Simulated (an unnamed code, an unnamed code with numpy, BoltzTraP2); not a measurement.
# ZnS: Seebeck coefficient, 600 K against p-type doping, fitted and tested on a withheld row

The database entry behind the starting cell differs from later determinations by our own check (about 0.1 % short), so it need not match the best structure at ambient conditions.

System: ZnS, 1 Zn and 1 S in the cell, space group F-43m. Cell as run: a = 3.821, b = 3.821, c = 3.821 Å, angles 60.0, 60.0, 60.0°, 2 atoms. From the study “ZnS: band edges, effective masses and transport”.

Method: DFT PBEsol, scalar-relativistic, plane waves, PAW (unnamed code). Settings shared by all rows: cutoff 420 eV, Gaussian occupations. Semilocal functionals usually give gaps that are too small, and light masses that are too light along with them. The cell is held at the given size, where this functional leaves a pressure of -2.0 GPa; gaps, masses and elastic constants belong to that cell. Without spin–orbit coupling the valence top is threefold; the coupling would split off one band and change the heavy-hole masses.

Boltzmann transport in rigid bands with a constant relaxation time, without phonon drag. Mean of the diagonal.

Computed values, one withheld:

```
p-type doping (cm⁻³)  Seebeck coefficient, 600 K (μV/K)
            1.000e17                              884.5
            1.000e18                              686.1
            3.000e18                                  ?
            1.000e19                              487.9
            3.000e19                              393.8
            1.000e20                              291.9
            3.000e20                              202.8
            1.000e21                              118.0
```

Q: What Seebeck coefficient, 600 K should the row at p-type doping = 3.000e18 cm⁻³ hold? Fit a suitable law to the other rows.

**Law.** For a non-degenerate semiconductor the Seebeck coefficient moves by (k/e) ln 10 = 198 μV/K for each decade of carriers, a straight line in log10 n. Only rows with |S| over 200 μV/K (a picked bound, near the onset of degeneracy) and past any maximum of |S| are used. In symbols, S = c0 + c1 log10 n, with Seebeck coefficient, 600 K in μV/K.

**Fit.** Least squares on 6 rows: the means are 18.9923 for log10 n and 491.167 for the value; the sums about the means are Sxx = 8.40871 and Sxy = -1653.23. So c1 = Sxy/Sxx = -196.609 and c0 = 491.167 − c1 × 18.9923 = 4225.23.

```
p-type doping (cm⁻³)  log10 n  computed     fit  computed − fit
            1.000e17       17     884.5  882.88            1.62
            1.000e18       18     686.1  686.27           -0.17
            1.000e19       19     487.9  489.66           -1.76
            3.000e19   19.477     393.8  395.88           -2.08
            1.000e20       20     291.9  293.05           -1.15
            3.000e20   20.477     202.8  199.27            3.53
```

The slope is -197 μV/K a decade, 99 % of the non-degenerate 198.

**Prediction.** At p-type doping = 3.000e18 cm⁻³, log10 n = 18.477, so the law predicts 592.49 μV/K. The computed value is 591.5 μV/K, 0.99 below the prediction (0.2 % of it). The row lies between fitted rows, so this is an interpolation. The miss is smaller than the rms residual of the fit, 1.99.

Measured cost of this study's runs, whether or not they are used above (unnamed code, PBEsol, ZnS, 2 atoms, cutoff 420 eV), all on 4 threads of Arm Neoverse V1, shared host:

| run | k-mesh | dense mesh | wall time |
| --- | --- | --- | --- |
| SCF | 6×6×6 | – | 0.47 s |
| SCF | 10×10×10 | – | 1.1 s |
| SCF, dense-mesh levels and bands, from a saved state | 10×10×10 | 22×22×22 | 4.8 s |
| SCF and states at listed k-points, from a saved state | 10×10×10 | – | 2.1 s |

[Launcher and loader lines and one remark on files are left out of these logs.]

[Logs are printed without paths, hosts, clocks, repeated set-up lines and the standing remarks that a program may print on its own settings, such as how far it seeks lower states.]

[Hosts, paths, dates, database ids (printed as entryN), source tags and the programs' standing remarks are cut or masked in the printed files.]
